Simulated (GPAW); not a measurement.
# CsGeCl3 (R3m): changed settings of a GW run in GPAW

A base run on CsGeCl3 (R3m), then changed inputs.

Method: LDA and many-body steps on it, plane waves, in GPAW 26.7.0.

This is a report of a sequence of runs, with most program output left out.

### Step 1. Starting point

It takes space group R3m (No. 160, trigonal). The conventional cell has a = 7.694 Å, b = 7.694 Å, c = 9.535 Å, α = 90.00°, β = 90.00°, γ = 120.00°. Cs has 12 Cl at 3.86 to 3.90 Å nearest. Nearest to Ge lie 3 Cl at 2.37 Å. Nearest to Cl lie 2 Ge at 2.37 to 3.10 Å and 4 Cs at 3.86 to 3.90 Å. Farther neighbours and most contacts between anions are not listed.

As a file:

```xyz
5
Lattice="3.8468 2.2210 3.1783 -3.8468 2.2210 3.1783 0.0000 -4.4419 3.1783" Properties=species:S:1:pos:R:3 pbc="T T T"
Cs    0.0000    0.0000    9.5197
Ge    0.0000    0.0000    4.9156
Cl    0.0000   -2.0074    6.1725
Cl   -1.7385    1.0037    6.1725
Cl    1.7385    1.0037    6.1725
```

The cell and positions are those that the Materials Project relaxed with its own functionals (PBE, PBE+U or r2SCAN), kept fixed. Spin-orbit coupling is left out unless a step names it.

### Step 2. Base

This step: GPAW 26.7.0; G0W0 on LDA, plane waves, PAW.

G0W0 replaces the xc potential by the self-energy, built once from these orbitals. Only a window of levels is corrected, while the sums run over the empty bands that the input names.

File run.py:

```python
import json
import numpy as np
from gpaw.mpi import world
from gpaw.response.g0w0 import G0W0

gw = G0W0('full.gpw',
    filename='gw',
    kpts=[0, 3],
    bands=(15, 19),
    ecut=39,
    nbands=90,
    integrate_gamma='WS',
    ppa=True)
gw.calculate()
res = {mode: {k: v for k, v in r.items() if k != 'sigma_eskwn'}
       for mode, r in gw.all_results.items()}

if world.rank == 0:
    with open('result.json', 'w') as f:
        json.dump(res, f, default=lambda x: x.tolist())
```

On the command line:

```bash
mpirun -n 4 gpaw python run.py
```

Run time: 7.8 s. Hardware: 4 MPI ranks of Arm Neoverse V2, shared host; peak memory 1.3 GiB.

Numbers from this step:

```
G0W0 gap on the points computed              : 3.377 eV
least direct G0W0 gap on the computed points : 3.377 eV
Z at the valence top                         : 0.8033
Z at the conduction bottom                   : 0.8189
starting gap on the mesh                     : 1.948 eV
k of the valence top                         : 0.5, 0.5, 0.5
k of the conduction bottom                   : 0.5, 0.5, 0.5
```

The gap on the mesh goes from 1.95 eV to 3.38 eV, a correction of +1.43 eV.

### Step 3. Fewer bands

run.py: that of step 2 with these lines changed.

```diff
@@ -9,4 +9,4 @@
     bands=(15, 19),
-    ecut=39,
-    nbands=90,
+    ecut=52,
+    nbands=37,
     integrate_gamma='WS',
```

On the command line:

```bash
mpirun -n 4 gpaw python run.py
```

Run time: 5.6 s. Hardware: 4 MPI ranks; peak memory 1.3 GiB; 22 s of CPU time.

Numbers from this step:

- G0W0 gap on the points computed: 3.712 eV
- least direct G0W0 gap on the computed points: 3.712 eV
- Z at the valence top: 0.8040
- Z at the conduction bottom: 0.8254
- starting gap on the mesh: 1.948 eV
- k of the valence top: 0.5, 0.5, 0.5
- k of the conduction bottom: 0.5, 0.5, 0.5

### Step 4. Unknown kernel

This step: G0W0 with a vertex from the B3LYP kernel on LDA, plane waves, PAW.

run.py: that of step 3 with these lines changed.

```diff
@@ -10,5 +10,6 @@
     ecut=52,
-    nbands=37,
+    nbands=138,
     integrate_gamma='WS',
-    ppa=True)
+    ppa=True,
+    xc='B3LYP')
 gw.calculate()
```

On the command line:

```bash
mpirun -n 4 gpaw python run.py
```

Run time: 12 s. Hardware: 4 MPI ranks; peak memory 0.59 GiB.

The run stopped with an error after 12 s.

The program's words: AttributeError: 'XCFlags' object has no attribute 'xc'

The fault put into this input: unknown kernel.

### Step 5. Side by side

Times are wall times on 4 MPI ranks of Arm Neoverse V2, shared host, good to a factor of about two.

```
        run   mesh  bands  screening cutoff (eV)  DFT gap (eV)  gap on the mesh (eV)  direct (eV)   time
       base  2×2×2     90                     39         1.948                 3.377        3.377  7.8 s
fewer bands  2×2×2     37                     52         1.948                 3.712        3.712  5.6 s
```

### Step 6. Results

| Quantity | Value |
| --- | --- |
| base | 3.377 eV |
| fewer bands | 3.712 eV |
| known limits | not at the basis limit; no spin-orbit coupling; coarse k mesh |

Fewer bands: +0.335 eV against base (keys changed: ecut_chi and nbands; the shift is their joint effect). Bands and cutoff are finite, so the gap is not at the basis limit. The miss can reach some tenths of an eV and take either sign; the mesh is an error of its own. These stock PAW sets were not made for GW; the filled d or f shell of Ge lies in the frozen core, which bears on start and correction. In the G0W0 runs levels were corrected at 2 k points alone, so a gap called «on the mesh» is the least over those, and an edge elsewhere would be missed. The 2×2×2 mesh is coarse for this cell, which bears on the long-range parts of exchange and screening. The many-body steps are scalar-relativistic: spin-orbit coupling is not in them.

[Paths, hosts, dates, memory and timing lines, banners, echoed tables and standing remarks are left out of the program output.]

[Logs are printed without paths, hosts, clocks, repeated set-up lines and the standing remarks that a program may print on its own settings, such as how far it seeks lower states.]

[Runs of the session that timed out or met a known fault of the program may be left out.]

[Hosts, paths, dates, database ids (printed as entryN), source tags and the programs' standing remarks are cut or masked in the printed files.]
